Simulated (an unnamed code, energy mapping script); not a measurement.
# Spin model of CrSe2 monolayer from collinear orders

Aim: the exchange couplings of CrSe2 monolayer from the energies of a few collinear orders, and the ordering temperature that they give.

Main program and level: unnamed code; PBE with U on Cr d by linear response, ortho-atomic projectors; plane waves, U on orthogonalised atomic orbitals unless named otherwise, collinear spin, no spin–orbit coupling.

## Step 1: Set-up

The cell holds 3 atoms: 1 Cr and 2 Se. Its edges and angles: a = 3.528 Å, b = 3.528 Å, c = 17.854 Å, α = 90.0°, β = 90.0°, γ = 120.0°. It derives from CrSe2. one layer cut from the bulk crystal, unrelaxed, 15 A of vacuum. Vacuum lies along c.

The cell comes from a database of computed structures, and need not be the one that the compound takes in experiment.

With a computed U no number in the result is fitted to experiment, though U carries the errors of its own one-shot run.

## Step 2: U by linear response

A small shift of the shell's potential moves charge, once with all else frozen (χ₀) and once with the crystal screening it (χ); U is the difference of their inverses, taken as matrices. The response is summed over a mesh of wavevectors, so that a shifted site feels less of its own images.

The input, input.yaml:

```yaml
crystal:
  lattice:
    - [3.528066126, 0.0, 0.0]
    - [-3.528066126, 6.110789782, 0.0]
    - [0.0, 0.0, 17.853596]
  atoms:
    - { symbol: Cr, position: [0.0, 0.0, 0.5], spin: 3.0 }
    - { symbol: Cr, position: [0.0, 0.5, 0.5], spin: -3.0 }
    - { symbol: Se, position: [0.333333333, 0.333333334, 0.420083] }
    - { symbol: Se, position: [0.333333333, 0.833333333, 0.420083] }
    - { symbol: Se, position: [0.666666667, 0.166666666, 0.579917] }
    - { symbol: Se, position: [0.666666667, 0.666666667, 0.579917] }
magnetization:
  spin_polarized: true
kpoints:
  mp_grid: { grid: [8, 4, 1] }
hamiltonian:
  xc: pbe
  hubbard:
    sites: [{ species: Cr, l: d, u_eff: linear-response }]
    projectors: ortho-atomic
    lr: { qmesh: [2, 1, 1], qmesh_shift: [0.5, 0.5, 0.0] }
scf:
  occupations: { method: fermi_dirac, width: 0.05 }
output:
  eigenvalues: true
```

Run with:

```sh
> dft run input.yaml --threads 4 --pin off --max-ram 8192MiB --backend cpu --events-out ev --progress --plain --runs-dir out
```

Numbers of over 12 decimals in the logs are rounded to 6 here.

The program printed:

```text
Engine: dft, aarch64-unknown-linux-gnu
Pseudopotentials: kind: paw
Pseudopotential: Cr, paw, valence charge 14, recommended cutoff 420 eV (normal), Cr.paw
Pseudopotential: Se, paw, valence charge 16, recommended cutoff 420 eV (normal), Se.paw
Functional definition: PBE
  parameter kappa = 0.804
  parameter beta = 0.066725
  exchange = pbe_x(kappa = kappa, mu = beta*pi^2/3)
  correlation = pbe_c(beta = beta)
davidson cushion auto → off  (block headroom 13 ≥ Hubbard manifold empty extent 5; pin scf.eigensolver.cushion to override)
LR-U cycle 1: input U_eff = [0.000, 0.000] eV
Crystal: 6 atoms, lattice volume = 384.911 Å³
Basis set: ecut = 420 eV, 7517 PW (Γ)
Bands: 59, of which v1, the nominal top of the filled ones, is band 46 counted from 1 (45 counted from 0)
Symmetry: 4 space group operations
Space group: P2/m (ITA 10), of the structure as read, at distance tolerance 7.3e-5 Å
Magnetic group: BNS 10.49 (UNI 56), of the structure as read, at distance tolerance 7.3e-5 Å
k-points: 13 of 32
Non-local potential: Cr, projectors of the file, l = 0: 3, l = 1: 2, l = 2: 3, l = 3: 1
Non-local potential: Se, projectors of the file, l = 0: 2, l = 1: 2, l = 2: 3, l = 3: 1
PAW form: soft (Blöchl's): semilocal exchange-correlation on the pseudo side does not see the compensation charge
PAW one-centre angular grid: Cr, 590 points (default); XC on 64 Gauss nodes
PAW one-centre angular grid: Se, 590 points (default); XC on 64 Gauss nodes
Initial density: superposition of atomic densities (neutral atoms: chi_scale 0, normalization atom)
Starting moments: Σ|m| = 6 μB on 2 of 6 sites
Starting magnetic order: antiferromagnet; a translation exchanges its spin sublattices: spin-degenerate at every k-point
Initial wavefunctions: pseudopotential atomic-orbital guess
Functional: x = pbe(κ = 0.804, μ = 0.219515), c = pbe(β = 0.066725)
iter 1 solved again at ethr=4.56e-2 eV; its pass at ethr=1.00e-1 eV (dr2=4.20e1 eV) is discarded
SCF iter   1: F=—  HF=-28638.901695 eV  |F-HF|=—  |Δ(HF+E_count)|=         —  Δρ=5.73e-2 (↑5.73e-2 ↓5.73e-2)  dr2=4.21e1  dr2_m=4.30e0  M=0.000 μB ∫|m|=4.076 μB  β_m=0.30  ethr=4.56e-2  ⟨swp⟩=2.3  Hψ=3757  notcnv=0
preconditioner: auto → none  [metal: Δε(μ)=0.024 eV  Ē_g=9.287 eV  σ=0.050 eV  W_gap=0.12  n_scr=66 (ndim 8)  ℏωp=11.4 eV  f_vac=0.645  D(μ)=8.59/eV (n_scr^D=38)  sad-step TF]
SCF iter   2: F=—  HF=-28634.575019 eV  |F-HF|=—  |Δ(HF+E_count)|=    4.33e0  Δρ=1.90e-2 (↑1.90e-2 ↓1.90e-2)  dr2=6.14e0  dr2_m=1.49e-1  M=0.000 μB ∫|m|=5.619 μB  β_m=1.00  ethr=4.56e-2  ⟨swp⟩=4.1  Hψ=1724  notcnv=0
SCF iter   3: F=—  HF=-28634.422486 eV  |F-HF|=—  |Δ(HF+E_count)|=   1.53e-1  Δρ=1.07e-2 (↑1.07e-2 ↓1.07e-2)  dr2=1.71e0  dr2_m=1.09e-1  M=0.000 μB ∫|m|=5.219 μB  β_m=0.30  ethr=6.68e-3  ⟨swp⟩=6.1  Hψ=1850  notcnv=0  defer=5
SCF iter   4: F=—  HF=-28634.287572 eV  |F-HF|=—  |Δ(HF+E_count)|=   1.35e-1  Δρ=4.56e-3 (↑4.56e-3 ↓4.56e-3)  dr2=2.13e-1  dr2_m=3.56e-3  M=0.000 μB ∫|m|=5.488 μB  β_m=1.00  ethr=1.86e-3  ⟨swp⟩=3.2  Hψ=1664  notcnv=0  defer=2
SCF iter   5: F=—  HF=-28634.295706 eV  |F-HF|=—  |Δ(HF+E_count)|=   8.13e-3  Δρ=2.62e-3 (↑2.62e-3 ↓2.62e-3)  dr2=7.53e-2  dr2_m=9.96e-3  M=0.000 μB ∫|m|=5.367 μB  β_m=0.30  ethr=2.32e-4  ⟨swp⟩=4.8  Hψ=2003  notcnv=0  defer=7
SCF iter   6: F=—  HF=-28634.300576 eV  |F-HF|=—  |Δ(HF+E_count)|=   4.87e-3  Δρ=8.68e-4 (↑8.68e-4 ↓8.68e-4)  dr2=7.80e-3  dr2_m=1.36e-3  M=0.000 μB ∫|m|=5.402 μB  β_m=1.00  ethr=8.18e-5  ⟨swp⟩=3.7  Hψ=1668  notcnv=0  defer=6
iter 7 solved again at ethr=5.60e-7 eV; its pass at ethr=8.48e-6 eV (dr2=5.15e-4 eV) is discarded
SCF iter   7: F=—  HF=-28634.308309 eV  |F-HF|=—  |Δ(HF+E_count)|=   7.73e-3  Δρ=3.31e-4 (↑3.31e-4 ↓3.31e-4)  dr2=5.11e-4  dr2_m=2.80e-4  M=0.000 μB ∫|m|=5.371 μB  β_m=0.30  ethr=5.60e-7  ⟨swp⟩=3.5  Hψ=2966  notcnv=0  defer=6
SCF iter   8: F=—  HF=-28634.311259 eV  |F-HF|=—  |Δ(HF+E_count)|=   2.95e-3  Δρ=4.00e-4 (↑4.00e-4 ↓4.00e-4)  dr2=2.27e-5  dr2_m=5.53e-4  M=0.000 μB ∫|m|=5.352 μB  β_m=0.30  ethr=5.55e-7  ⟨swp⟩=3.6  Hψ=1558  notcnv=0  defer=4
[...]
spin-set hold released at iteration 8 (site moments contracting): the magnetisation degrees of freedom join the quasi-Newton model from the next iteration; the mixer history was flushed
[...]
SCF 1 converged in 18 iterations: F = -28634.315948 eV  dr2 = 1.11e-12
[...]
LR-U reference ψ shed before the perturbed-orbit SCFs — 0.17 GiB of wavefunction and exchange-operator storage released
NSCF: frozen V_eff on 13 k-points
NSCF: frozen V_eff on 64 k-points
DFPT response loops at q = (0.25, -0.5, 0) (fractional): preconditioner auto → none (partly filled bands, converged f_vac=0.655); β = 0.30; Broyden in place of MSR1
LR-U cycle 1: largest |computed − input| of the U and V asked for = 4.7243 eV
LR-U result after 1 cycle(s), on the 2×1×1 q mesh at shift [0.5, 0.5, 0]:
  orbit [0]: n₀ = 4.9140, χ₀ = -1.3335 eV⁻¹, χ = -0.1827 eV⁻¹, U = 4.724 eV, projected Ū = 4.724 eV over the magnetic orbit of site 0 (written back: yes)
  orbit [1]: n₀ = 4.9140, χ₀ = -1.3335 eV⁻¹, χ = -0.1827 eV⁻¹, U = 4.724 eV, projected Ū = 4.724 eV over the magnetic orbit of site 0 (written back: yes)
  q = [0.2500, -0.5000, 0.0000], weight 1.0000: sites [0] shifted on 32 pairs of k-points with 59 bands, 10 passes, the loops' stops and last bands leave some 9.4e-5 eV⁻¹ in χ
[...]
spin=Collinear: Resta preconditioning applied to the charge; magnetization (m = ρ↑ − ρ↓) channel mixes plain (no charge-response kernel on spin).
[...]
spin-set hold released at iteration 7 (site moments contracting): the magnetisation degrees of freedom join the quasi-Newton model from the next iteration; the mixer history was flushed
[...]
SCF 2 converged in 16 iterations: F = -28627.987069 eV  dr2 = 2.16e-8
SCF converged after 16 iterations
Magnetization: 0.0000 μB (46.0000 up, 46.0000 down)
Absolute magnetization: 7.6799 μB (∫|ρ↑−ρ↓|, with the PAW one-centre terms)
Spin contamination: 3.4616 ħ² per cell (⟨S²⟩ above its minimum at these occupations)
Per-site moments (μB) at R_I (Å): [(3.039485, 1.025862), (-3.039485, 1.025862), (0.067607, 1.025862), (-0.067607, 1.025862), (-0.067607, 1.025862), (0.067607, 1.025862)]
Free energy (F): -28627.987069 eV
Harris-Foulkes:  -28627.987069 eV  (|F-HF|=7.64e-9)
Internal energy: -28627.946687 eV  (E = F + TS)
E sigma→0 (E₀):  -28627.966878 eV
Entropy (-TS):   -0.040382 eV (-6.730 meV/atom)
Fermi energy:    -1.197255 eV
--- Per-component energies (eV) ---
  E_band       = -2922.124501
  E_kinetic    = 1159.046638
  E_local      = -72096.832678  (includes V_loc(G=0)·N_el)
  E_nonlocal   = -2216.253643
  E_hartree    = 35300.732969
  E_xc         = -693.995300
  E_vxc        = -745.799710  (∫ρ·V_xc dr)
  E_hubbard    = 5.158354  (on-site DFT+U / exact-exchange correction)
  E_vhub       = -12.415202  (the Hubbard potential's part of the band-sum identity)
  E_paw        = -10041.594396  (= ΣΔE_a)
  E_vpaw       = 388.648361  (= ΣTr[D̂ρ^β])
  E_aug_tail   = -0.001637  (compensation charges beyond the density's cutoff)
  E_ewald      = 19955.793006
  E_smearing   = -0.040382  (= −TS)
  E_closure    = 0.000000  (closes the sum)
  Σ components = -28627.987069   (vs F -28627.987069, Δ=0.00e0)
--- Band table (eV; the first three rows and the last of 26) ---
  k-point 0 ↑: bands = [... 42 lower, -1.9654, -1.7844, -1.6293, -0.1407, -0.1403, 1.5705, 1.6968, 2.6983, ... 9 higher]
  k-point 1 ↑: bands = [... 42 lower, -1.8865, -1.4997, -1.2948, -0.9698, -0.4030, 1.1990, 1.6865, 2.6981, ... 9 higher]
  k-point 2 ↑: bands = [... 42 lower, -1.6627, -1.3888, -1.2411, -1.1150, -0.8204, 0.7043, 1.7891, 2.6918, ... 9 higher]
  k-point 12 ↓: bands = [... 42 lower, -2.7649, -2.6571, -2.3879, -1.8851, -1.5346, 0.5841, 1.5348, 2.9669, ... 9 higher]
Occupation matrices written to <dir>
```

The job ended after 2.5 min (4 threads of Arm Neoverse V1, shared host; peak memory 2.8 GiB).

Bare and screened response, and U:

```csv
site,electrons,χ₀ (1/eV),χ (1/eV),U (eV)
Cr1,4.914,-1.333,-0.1827,4.72
Cr2,4.914,-1.333,-0.1827,4.72
```

For Cr1 the on-site elements alone give 1/χ₀ − 1/χ = 4.72 eV, the inverses of the full matrices 4.72 eV, and the program reports 4.72 eV. The state, moments and gap printed next belong to the closing SCF at this U.

The mean over each element's sites is typed into the runs below, where the first set of runs used U = 3.5 eV on Cr d, ortho-atomic projectors.

## Step 3: A run to fix the orbital filling

A corrected shell can settle in several orbital fillings. One parallel run, with an occupation width a fifth wider than the orders use, therefore is to supply the occupation matrices. All orders start from them.

The input, input.yaml:

```yaml
crystal:
  lattice:
    - [3.528066126, 0.0, 0.0]
    - [-1.764033063, 3.055394891, 0.0]
    - [0.0, 0.0, 17.853596]
  atoms:
    - { symbol: Cr, position: [0.0, 0.0, 0.5], spin: 3.0 }
    - { symbol: Se, position: [0.333333333, 0.666666667, 0.420083] }
    - { symbol: Se, position: [0.666666667, 0.333333333, 0.579917] }
magnetization:
  spin_polarized: true
kpoints:
  mp_grid: { grid: [12, 12, 1] }
hamiltonian:
  xc: pbe
  hubbard:
    sites: [{ species: Cr, l: d, u_eff: 4.72 }]
    projectors: ortho-atomic
scf:
  occupations: { method: fermi_dirac, width: 0.06 }
output:
  eigenvalues: true
```

The program printed:

```text
[...]
Crystal: 3 atoms, lattice volume = 192.455 Å³
Basis set: ecut = 420 eV, 3761 PW (Γ)
Bands: 30, of which v1, the nominal top of the filled ones, is band 23 counted from 1 (22 counted from 0)
Symmetry: 12 space group operations
[...]
k-points: 19 of 144
[...]
Starting moments: Σ|m| = 3 μB on 1 of 3 sites
[...]
SCF iter   1: F=—  HF=-14314.849796 eV  |F-HF|=—  |Δ(HF+E_count)|=         —  Δρ=5.61e-2 (↑5.61e-2 ↓2.57e-2)  dr2=1.42e1  dr2_m=8.37e-1  M=2.001 μB ∫|m|=3.238 μB  β_m=0.30  ethr=3.10e-3  ⟨swp⟩=8.5  Hψ=5496  notcnv=0
[...]
SCF iter  16: F=-14314.109807 eV  HF=-14314.109807 eV  |F-HF|=2.26e-10  |Δ(HF+E_count)|=  3.42e-10  Δρ=6.00e-7 (↑6.00e-7 ↓4.35e-7)  dr2=9.52e-10  dr2_m=3.14e-10  M=2.405 μB ∫|m|=4.617 μB  ethr=1.42e-11  ⟨swp⟩=1.0  Hψ=3222  notcnv=0
SCF 1 converged in 16 iterations: F = -14314.109807 eV  dr2 = 9.52e-10
[...]
SCF converged after 16 iterations
an eigenvalue changed by more than its tolerance at an iteration that met the thresholds in force, so the SCF went on 1 time: the last check found none over its tolerance
Magnetization: 2.4049 μB (24.2025 up, 21.7975 down)
Absolute magnetization: 4.5698 μB (∫|ρ↑−ρ↓|, with the PAW one-centre terms)
[...]
Per-site moments (μB) at R_I (Å): [(3.135407, 1.025862), (-0.359962, 1.025862), (-0.359962, 1.025862)]
Free energy (F): -14314.109807 eV
[...]
Internal energy: -14314.090053 eV  (E = F + TS)
E sigma→0 (E₀):  -14314.099930 eV
Entropy (-TS):   -0.019753 eV (-6.584 meV/atom)
Fermi energy:    -1.104464 eV
[...]
--- Band table (eV; the first three rows and the last of 38) ---
  k-point 0 ↑: bands = [... 19 lower, -3.2640, -3.2640, -2.3927, -1.3578, 0.1624, 0.1624, 2.2204, 2.2204, ... 3 higher]
  k-point 1 ↑: bands = [... 19 lower, -3.3450, -3.3211, -2.4628, -1.2077, -0.1935, 0.0931, 1.7479, 2.1402, ... 3 higher]
  k-point 2 ↑: bands = [... 19 lower, -3.5826, -3.4636, -2.6724, -0.9966, -0.8312, -0.1415, 0.9915, 1.9927, ... 3 higher]
  k-point 18 ↓: bands = [... 19 lower, -3.3329, -2.3069, -2.3069, 3.6425, 3.6425, 3.7220, 4.0485, 4.0485, ... 3 higher]
Occupation matrices written to <dir>
```

The job ended after 6 s (4 threads; peak memory 0.62 GiB).

Read from the output:

| Item | Value |
| --- | --- |
| final state | ferromagnetic |
| electrons in the corrected shells | 4.821 e |
| largest moment | 3.135 μB |

## Step 4: Run 1 (parallel; cell A, 6 atoms)

Each cell gets its own parallel run on the same mesh, so that most of the mesh error cancels in the differences.

The input, input.yaml:

```yaml
crystal:
  lattice:
    - [3.528066126, 0.0, 0.0]
    - [-3.528066126, 6.110789782, 0.0]
    - [0.0, 0.0, 17.853596]
  atoms:
    - { symbol: Cr, position: [0.0, 0.0, 0.5], spin: 3.0 }
    - { symbol: Cr, position: [0.0, 0.5, 0.5], spin: 3.0 }
    - { symbol: Se, position: [0.333333333, 0.333333334, 0.420083] }
    - { symbol: Se, position: [0.333333333, 0.833333333, 0.420083] }
    - { symbol: Se, position: [0.666666667, 0.166666666, 0.579917] }
    - { symbol: Se, position: [0.666666667, 0.666666667, 0.579917] }
magnetization:
  spin_polarized: true
kpoints:
  mp_grid: { grid: [12, 6, 1] }
hamiltonian:
  xc: pbe
  hubbard:
    sites:
      - { species: Cr, l: d, u_eff: 4.72 }
      - { site: 0, l: d, u_eff: 4.72, starting_ns: [{ spin: up, occupation_matrix: cr1_major }, { spin: down, occupation_matrix: cr1_minor }] }
      - { site: 1, l: d, u_eff: 4.72, starting_ns: [{ spin: up, occupation_matrix: cr1_major }, { spin: down, occupation_matrix: cr1_minor }] }
    projectors: ortho-atomic
    occupation_matrices:
      cr1_major:
        matrix:
          - [0.982, 0.0, 0.0, 0.0, 0.0]
          - [0.0, 0.737, 0.0, 0.0, 0.162]
          - [0.0, 0.0, 0.737, 0.162, 0.0]
          - [0.0, 0.0, 0.162, 0.859, 0.0]
          - [0.0, 0.162, 0.0, 0.0, 0.859]
      cr1_minor:
        matrix:
          - [0.054, 0.0, 0.0, 0.0, 0.0]
          - [0.0, 0.178, 0.0, 0.0, -0.088]
          - [0.0, 0.0, 0.178, -0.088, 0.0]
          - [0.0, 0.0, -0.088, 0.119, 0.0]
          - [0.0, -0.088, 0.0, 0.0, 0.119]
scf:
  occupations: { method: fermi_dirac, width: 0.05 }
output:
  eigenvalues: true
```

The program printed:

```text
[...]
Crystal: 6 atoms, lattice volume = 384.911 Å³
Basis set: ecut = 420 eV, 7517 PW (Γ)
Bands: 59, of which v1, the nominal top of the filled ones, is band 46 counted from 1 (45 counted from 0)
Symmetry: 8 space group operations
[...]
k-points: 25 of 72
[...]
Starting moments: Σ|m| = 6 μB on 2 of 6 sites
[...]
SCF iter   1: F=—  HF=-28630.334080 eV  |F-HF|=—  |Δ(HF+E_count)|=         —  Δρ=5.22e-2 (↑5.22e-2 ↓2.54e-2)  dr2=2.49e1  dr2_m=1.47e0  M=4.225 μB ∫|m|=6.683 μB  β_m=0.30  ethr=3.10e-3  ⟨swp⟩=8.2  Hψ=12088  notcnv=0  defer=44
[...]
SCF iter  14: F=-28628.213719 eV  HF=-28628.213719 eV  |F-HF|=1.29e-8  |Δ(HF+E_count)|=   8.42e-7  Δρ=2.46e-6 (↑2.46e-6 ↓5.78e-7)  dr2=3.47e-8  dr2_m=6.58e-9  M=4.782 μB ∫|m|=9.260 μB  ethr=1.09e-10  ⟨swp⟩=12.4  Hψ=13302  notcnv=0
SCF 1 converged in 14 iterations: F = -28628.213719 eV  dr2 = 3.47e-8
[...]
SCF converged after 14 iterations
Magnetization: 4.7819 μB (48.3910 up, 43.6090 down)
Absolute magnetization: 9.1639 μB (∫|ρ↑−ρ↓|, with the PAW one-centre terms)
[...]
Per-site moments (μB) at R_I (Å): [(3.135539, 1.025862), (3.135539, 1.025862), (-0.364215, 1.025862), (-0.364215, 1.025862), (-0.364215, 1.025862), (-0.364215, 1.025862)]
Free energy (F): -28628.213719 eV
[...]
Internal energy: -28628.187724 eV  (E = F + TS)
E sigma→0 (E₀):  -28628.200722 eV
Entropy (-TS):   -0.025995 eV (-4.333 meV/atom)
Fermi energy:    -1.102802 eV
[...]
--- Specified on-site occupations, and those of the state reported ---
  electrons in the specified blocks: 9.6440 specified, 9.6430 found
  site 0 (l=d) ↑: largest change of an orbital's occupation 0.0006; electrons 4.1740 specified, 4.1747 found; spectral distance 0.0006
[...]
site 0 (l=d) ↓: largest change of an orbital's occupation 0.0005; electrons 0.6480 specified, 0.6468 found; spectral distance 0.0006
[...]
--- Band table (eV; the first three rows and the last of 50) ---
  k-point 0 ↑: bands = [... 42 lower, -2.7735, -2.5095, -2.3896, -2.1606, -1.7409, -1.3536, 0.1675, 0.1675, ... 9 higher]
  k-point 1 ↑: bands = [... 42 lower, -2.7921, -2.5450, -2.4597, -1.8682, -1.5125, -1.2034, -0.1886, 0.0981, ... 9 higher]
  k-point 2 ↑: bands = [... 42 lower, -2.9274, -2.6689, -2.0657, -1.4938, -1.0415, -0.9923, -0.8268, -0.1366, ... 9 higher]
  k-point 24 ↓: bands = [... 42 lower, -1.9470, -1.9470, 3.2267, 3.2267, 3.6014, 3.6014, 3.7134, 3.7134, ... 9 higher]
Occupation matrices written to <dir>
```

Elapsed: 24 s, on 4 threads; peak memory 1.5 GiB; 89 s of CPU time.

Spin moment in the sphere by atom:

```csv
atom,spin moment in the sphere (μB)
Cr1,3.14
Cr2,3.14
Se3,-0.36
Se4,-0.36
Se5,-0.36
Se6,-0.36
```

The run ends ferromagnetic.

(Continued in part 2 of 3.)

[Logs and program files are shortened in this print: banners, set-up blocks, solver, clock and traceback lines can be left out without a mark of their own.]

[Logs are printed without paths, hosts, clocks, repeated set-up lines and the standing remarks that a program may print on its own settings, such as how far it seeks lower states.]

[Hosts, paths, dates, database ids (printed as entryN), source tags and the programs' standing remarks are cut or masked in the printed files.]

[Where a cell is said to come from a database of computed structures, the database is the Materials Project.]
